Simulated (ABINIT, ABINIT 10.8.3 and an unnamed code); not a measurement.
**Selenium (P3_121, 3 atoms a cell): one GW calculation in two programs**

At matched settings, how closely do two programs agree for Selenium (P3_121, 3 atoms a cell)?

Program: ABINIT 10.8.3 and the unnamed code. Level of theory: PBE and many-body steps on it, plane waves. Results are calculated unless marked as measured.

### 1. Starting point

The structure is trigonal, space group P3_121 (No. 152). The conventional cell has a = 4.366 Å, b = 4.366 Å, c = 4.954 Å, α = 90.00°, β = 90.00°, γ = 120.00°. Nearest to Se lie 2 Se at 2.37 Å.

Structure file:

```cif
data_structure
_symmetry_space_group_name_H-M 'P 1'
_symmetry_Int_Tables_number 1
_cell_length_a 4.3662
_cell_length_b 4.3662
_cell_length_c 4.9536
_cell_angle_alpha 90.000
_cell_angle_beta 90.000
_cell_angle_gamma 120.000
_cell_volume 81.78
loop_
_atom_site_label
_atom_site_type_symbol
_atom_site_fract_x
_atom_site_fract_y
_atom_site_fract_z
_atom_site_occupancy
Se1 Se 0.22540 0.00000 0.33333 1
Se2 Se 0.00000 0.22540 0.66667 1
Se3 Se 0.77460 0.77460 0.00000 1
```

The cell and positions come from the Crystallography Open Database and are kept as given unless a step says otherwise.

### 2. Empty states on the mesh, 3×3×4 mesh, 451 bands

This step: ABINIT 10.8.3; DFT, PBE, plane waves, norm-conserving pseudopotentials.

The sums over transitions need many empty states on a uniform mesh; this step solves for them.

File run.abi:

```
acell 3*1.0 Angstrom
rprim 
  4.366199999998 0.000000000000 0.000000000000
  -2.183099999999 3.781240118002 0.000000000000
  0.000000000000 0.000000000000 4.953600000000
ntypat 1
znucl 34
natom 3
typat 1 1 1
xred 
  0.225400000000 0.000000000000 0.333333333333
  0.000000000000 0.225400000000 0.666666666667
  0.774600000000 0.774600000000 -0.000000000000
pp_dirpath "pseudos"
pseudos "Se.upf"
ecut 48
ngkpt 3 3 4
nshiftk 1
shiftk 0 0 0
kptopt 1
chksymbreak 0
iscf -2
irdden 1
istwfk *1
nband 451
nbdbuf 40
tolwfr 1e-09
nstep 60
prtvol 0
indata_prefix "in"
outdata_prefix "out"
tmpdata_prefix "tmp"
```

On the command line:

```
$ OMP_NUM_THREADS=1 mpirun -n 10 abinit run.abi > log
```

Numbers of over 12 decimals in the logs are rounded to 6 here.

The log of the run:

```text
.Version 10.8.3 of ABINIT. v10.8.2 released Aug 2026.

 Symmetries : space group P3_1 2 1 (#152); Bravais hP (primitive hexag.)
[... echo of the input left out ...]
== DATASET  1 ==================================================================
-   mpi_nproc: 10, omp_nthreads: 1 (-1 if OMP is not activated)

--- !DatasetInfo
iteration_state: {dtset: 1, }
dimensions: {natom: 3, nkpt: 10, mband: 451, nsppol: 1, nspinor: 1, nspden: 1, mpw: 8799, }
cutoff_energies: {ecut:  48.0, pawecutdg:  -1.0, }
[...]
5.95050    5.95050    5.96014    5.96015    5.96723    5.97378    5.99829    6.00776
   6.00780    6.01144    6.01153    6.02732    6.02743    6.06064    6.07472    6.10590
   6.11095    6.11700    6.12356
 prteigrs : prtvol=0 or 1, do not print more k-points.

== END DATASET(S) ==============================================================
================================================================================

 -outvars: echo values of variables after computation  --------
            nband         451
             nkpt          10
          spgroup         152
 [... the other variables as echoed above ...]

 Calculation completed.
```

Wall time 5 min (10 MPI ranks of Arm Neoverse V1, shared host); peak memory 1.5 GiB.

This step gave:

```
gap                                                           : 1.261 eV
k of the valence top                                          : 0.3333, 0.3333, 0.5
k of the conduction bottom                                    : 0.3333, 0.3333, 0.5
least direct gap                                              : 1.261 eV
k points computed                                             : 10
lowest point of the top converged band, above the valence top : 150.0482 eV
```

On this mesh the gap is 1.261 eV.

The density comes from a self-consistent run that is not shown.

### 3. Screening, 3×3×4 mesh, 189 bands, screening to 141.5 eV

The RPA dielectric matrix is built and inverted for each q.

This step: RPA screening on PBE, plane waves, norm-conserving pseudopotentials.

run.abi: that of step 2 with these lines changed.

```diff
@@ -21,10 +21,11 @@
 chksymbreak 0
-iscf -2
-irdden 1
 istwfk *1
-nband 451
-nbdbuf 40
-tolwfr 1e-09
-nstep 60
-prtvol 0
+occopt 1
+irdwfk 1
+optdriver 3
+nband 189
+ecuteps 5.2
+inclvkb 2
+awtr 1
+symchi 1
 indata_prefix "in"
```

On the command line:

```
$ OMP_NUM_THREADS=1 mpirun -n 16 abinit run.abi > log
```

The log of the run:

```text
.Version 10.8.3 of ABINIT. v10.8.2 released Aug 2026.

 Symmetries : space group P3_1 2 1 (#152); Bravais hP (primitive hexag.)
[... echo of the input left out ...]
== DATASET  1 ==================================================================
-   mpi_nproc: 16, omp_nthreads: 1 (-1 if OMP is not activated)

--- !DatasetInfo
iteration_state: {dtset: 1, }
dimensions: {natom: 3, nkpt: 10, mband: 189, nsppol: 1, nspinor: 1, nspden: 1, mpw: 8799, }
cutoff_energies: {ecut:  48.0, pawecutdg:  -1.0, }
electrons: {nelect:   7.20000000E+01, charge:   0.00000000E+00, occopt:   1.00000000E+00, tsmear:   1.00000000E-02, }

 SCREENING: Calculation of the susceptibility and dielectric matrices

 Based on a program developped by R.W. Godby, V. Olevano, G. Onida, and L. Reining.
 Incorporated in ABINIT by V. Olevano, G.-M. Rignanese, and M. Torrent.
.Using double precision arithmetic ; gwpc =  8

[... cell and pseudopotentials left out ...]
--------------------------------------------------------------------------------

 ==== K-mesh for the wavefunctions ====
 Number of points in the irreducible wedge :    10
[... list of points left out ...]
 Together with  6 symmetry operations and time-reversal symmetry
 yields    36 points in the full Brillouin Zone.

 ==== Q-mesh for the screening function ====
 Number of points in the irreducible wedge :    10
[... list of points left out ...]
 Together with  6 symmetry operations and time-reversal symmetry
 yields    36 points in the full Brillouin Zone.

 setmesh: FFT mesh size selected  =    32x   32x   45
          total number of points  =        46080

 vcoul_init : cutoff-mode = AUXILIARY_FUNCTION
 q-points for optical limit:   1
     1)      0.000010    0.000020    0.000030

- screening: taking advantage of time-reversal symmetry
- Maximum band index for partially occupied states nbvw = 36
- Remaining bands to be divided among processors   nbcw = 153
- Number of bands treated by each node ~9

 Number of electrons calculated from density =   72.0000; Expected =   72.0000
 average of density, n =  0.130460
 r_s =    1.2231
 omega_plasma =   34.8413 [eV]

 calculating chi0 at frequencies [eV] :
  1    0.000000E+00    0.000000E+00
  2    0.000000E+00    3.484128E+01

--------------------------------------------------------------------------------
  q-point number  1        q = ( 0.000000, 0.000000, 0.000000) [r.l.u.]
--------------------------------------------------------------------------------
[... chi0 elements left out ...]
 For q-point:  0.000010 0.000020 0.000030
  dielectric constant =  12.3956
  dielectric constant without local fields =  14.3002

  Average fulfillment of the sum rule on Im[epsilon] for q-point    1 :     36.27  [%]
[... wings left out ...]
  q-point number  2        q = ( 0.333333, 0.000000, 0.000000) [r.l.u.]
--------------------------------------------------------------------------------
[... chi0 elements left out ...]
  Average fulfillment of the sum rule on Im[epsilon] for q-point    2 :     38.88  [%]

 [... 8 further q-points ...]
```

Wall time 1.7 min (16 MPI ranks); peak memory 7.7 GiB.

Numbers from this step:

- ε∞ with local fields, on this mesh, along the program's q direction: 12.40
- the same without local fields: 14.30
- plasma frequency: 34.84 eV
- plane waves in the screening matrix: 315

Local fields lower ε∞ by 13 %. On a Γ-centred mesh this coarse the value itself is usually too large, while a short band sum pulls it down.

### 4. ABINIT, norm-conserving, Godby-Needs plasmon pole

The self-energy is evaluated for the states that the input lists, and the levels follow from it, in one-shot runs by the linearised quasiparticle equation.

This step: G0W0 on PBE, plane waves, norm-conserving pseudopotentials.

run.abi: that of step 3 with these lines changed.

```diff
@@ -24,8 +24,17 @@
 irdwfk 1
-optdriver 3
+optdriver 4
 nband 189
+gwcalctyp 0
+ecutsigx 48
+symsigma 1
+nkptgw 2
+kptgw 
+  0.3333333333 0.3333333333 0.5000000000
+  0.0000000000 0.0000000000 0.0000000000
+bdgw 
+  35 39
+  34 38
 ecuteps 5.2
-inclvkb 2
-awtr 1
-symchi 1
+irdscr 1
+ppmodel 1
 indata_prefix "in"
```

The log of the run:

```text
.Version 10.8.3 of ABINIT. v10.8.2 released Aug 2026.

 Symmetries : space group P3_1 2 1 (#152); Bravais hP (primitive hexag.)
[... echo of the input left out ...]
== DATASET  1 ==================================================================
-   mpi_nproc: 16, omp_nthreads: 1 (-1 if OMP is not activated)

--- !DatasetInfo
iteration_state: {dtset: 1, }
dimensions: {natom: 3, nkpt: 10, mband: 189, nsppol: 1, nspinor: 1, nspden: 1, mpw: 8799, }
cutoff_energies: {ecut:  48.0, pawecutdg:  -1.0, }
electrons: {nelect:   7.20000000E+01, charge:   0.00000000E+00, occopt:   1.00000000E+00, tsmear:   1.00000000E-02, }

 SIGMA: Calculation of the GW corrections

 Based on a program developped by R.W. Godby, V. Olevano, G. Onida, and L. Reining.
 Incorporated in ABINIT by V. Olevano, G.-M. Rignanese, and M. Torrent.
.Using double precision arithmetic ; gwpc =  8

[... cell and pseudopotentials left out ...]
--------------------------------------------------------------------------------

 ==== K-mesh for the wavefunctions ====
 Number of points in the irreducible wedge :    10
[... list of points left out ...]
 Together with  6 symmetry operations and time-reversal symmetry
 yields    36 points in the full Brillouin Zone.

 ==== Q-mesh for screening function ====
 Number of points in the irreducible wedge :    10
[... list of points left out ...]
 Together with  6 symmetry operations and time-reversal symmetry
 yields    36 points in the full Brillouin Zone.

 vcoul_init : cutoff-mode = AUXILIARY_FUNCTION
 q-points for optical limit:   1
     1)      0.000010    0.000020    0.000030
 setmesh: FFT mesh size selected  =    45x   45x   60
          total number of points  =       121500

 Number of electrons calculated from density =   72.0000; Expected =   72.0000
 average of density, n =  0.130460
 r_s =    1.2231
 omega_plasma =   34.8413 [eV]

 === KS Band Gaps ===
  >>>> For spin  1
   Minimum direct gap =   1.2613 [eV], located at k-point      :   0.3333  0.3333  0.5000
   Fundamental gap    =   1.2613 [eV], Top of valence bands at :   0.3333  0.3333  0.5000
                                       Bottom of conduction at :   0.3333  0.3333  0.5000
 SIGMA fundamental parameters:
 PLASMON POLE MODEL  1
 number of plane-waves for SigmaX                 8795
 number of plane-waves for SigmaC and W            315
 number of plane-waves for wavefunctions          8795
 number of bands                                   189
 number of independent spin polarizations            1
 number of spinorial components                      1
 number of k-points in IBZ                          10
 number of q-points in IBZ                          10
 number of symmetry operations                       6
 number of k-points in BZ                           36
 number of q-points in BZ                           36
 number of frequencies for dSigma/dE                 9
 frequency step for dSigma/dE [eV]                0.25
 number of omega for Sigma on real axis              0
 max omega for Sigma on real axis  [eV]           0.00
 zcut for avoiding poles [eV]                     0.10

 EPSILON^-1 parameters (SCR file):
 dimension of the eps^-1 matrix on file            315
 dimension of the eps^-1 matrix used               315
 number of plane-waves for wavefunctions          8795
 number of bands                                   189
 number of q-points in IBZ                          10
 number of frequencies                               2
 number of real frequencies                          1
 number of imag frequencies                          1

 matrix elements of self-energy operator (all in [eV])

 Perturbative Calculation

--- !SelfEnergy_ee
iteration_state: {dtset: 1, }
kpoint     : [   0.333,    0.333,    0.500, ]
spin       : 1
KS_gap     :    1.261
QP_gap     :    1.933
Delta_QP_KS:    0.672
data: !SigmaeeData |
     Band     E0 <VxcDFT>   SigX SigC(E0)      Z dSigC/dE  Sig(E)    E-E0       E
       35   4.066 -14.645 -16.399   1.367   0.785  -0.274 -14.949  -0.304   3.762
       36   4.066 -14.645 -16.399   1.367   0.785  -0.274 -14.949  -0.304   3.762
       37   5.327 -14.118 -10.310  -3.343   0.792  -0.263 -13.750   0.368   5.695
       38   7.003 -14.216  -9.793  -3.789   0.786  -0.272 -13.718   0.498   7.501
       39   7.003 -14.216  -9.793  -3.789   0.786  -0.272 -13.718   0.498   7.501

--- !SelfEnergy_ee
iteration_state: {dtset: 1, }
kpoint     : [   0.000,    0.000,    0.000, ]
spin       : 1
KS_gap     :    2.305
QP_gap     :    3.144
Delta_QP_KS:    0.839
data: !SigmaeeData |
     Band     E0 <VxcDFT>   SigX SigC(E0)      Z dSigC/dE  Sig(E)    E-E0       E
       34   2.240 -13.218 -16.259   2.408   0.771  -0.297 -13.706  -0.488   1.752
       35   2.240 -13.218 -16.259   2.408   0.771  -0.297 -13.706  -0.488   1.752
       36   3.873 -14.174 -16.657   1.975   0.779  -0.283 -14.570  -0.396   3.477
       37   6.177 -14.128  -9.811  -3.753   0.786  -0.272 -13.684   0.444   6.621
       38   6.177 -14.128  -9.811  -3.753   0.786  -0.272 -13.684   0.444   6.621

== END DATASET(S) ==============================================================
================================================================================

 -outvars: echo values of variables after computation  --------
           etotal      0.0000000000E+00
            nband         189
             nkpt          10
          spgroup         152
 [... the other variables as echoed above ...]

 Calculation completed.
```

It took 10 s on 16 MPI ranks; peak memory 4 GiB.

Numbers from this step:

```
G0W0 gap on the points computed              : 1.933 eV
starting gap on the mesh                     : 1.261 eV
k of the valence top                         : 0.3333, 0.3333, 0.5
k of the conduction bottom                   : 0.3333, 0.3333, 0.5
Z at the valence top                         : 0.785
Z at the conduction bottom                   : 0.792
least direct G0W0 gap on the computed points : 1.933 eV
```

The gap on the mesh goes from 1.26 eV to 1.93 eV, a correction of +0.67 eV.

[end of part 1 of 2]

[Paths, hosts, dates, memory and timing lines, banners, echoed tables and standing remarks are left out of the program output.]

[Logs are printed without paths, hosts, clocks, repeated set-up lines and the standing remarks that a program may print on its own settings, such as how far it seeks lower states.]

[Runs of the session that timed out or met a known fault of the program may be left out.]

[Hosts, paths, dates, database ids (printed as entryN), source tags and the programs' standing remarks are cut or masked in the printed files.]

[G0W0 gaps are taken among the corrected bands and points alone; a level outside them can change the order at an edge.]

[Where the unnamed code stands beside ABINIT at settings called matched, ABINIT's density can come from a denser mesh and the files from another edition; pairs whose starting gaps differed by over 0.03 eV were left out, so agreement reads better than it is.]
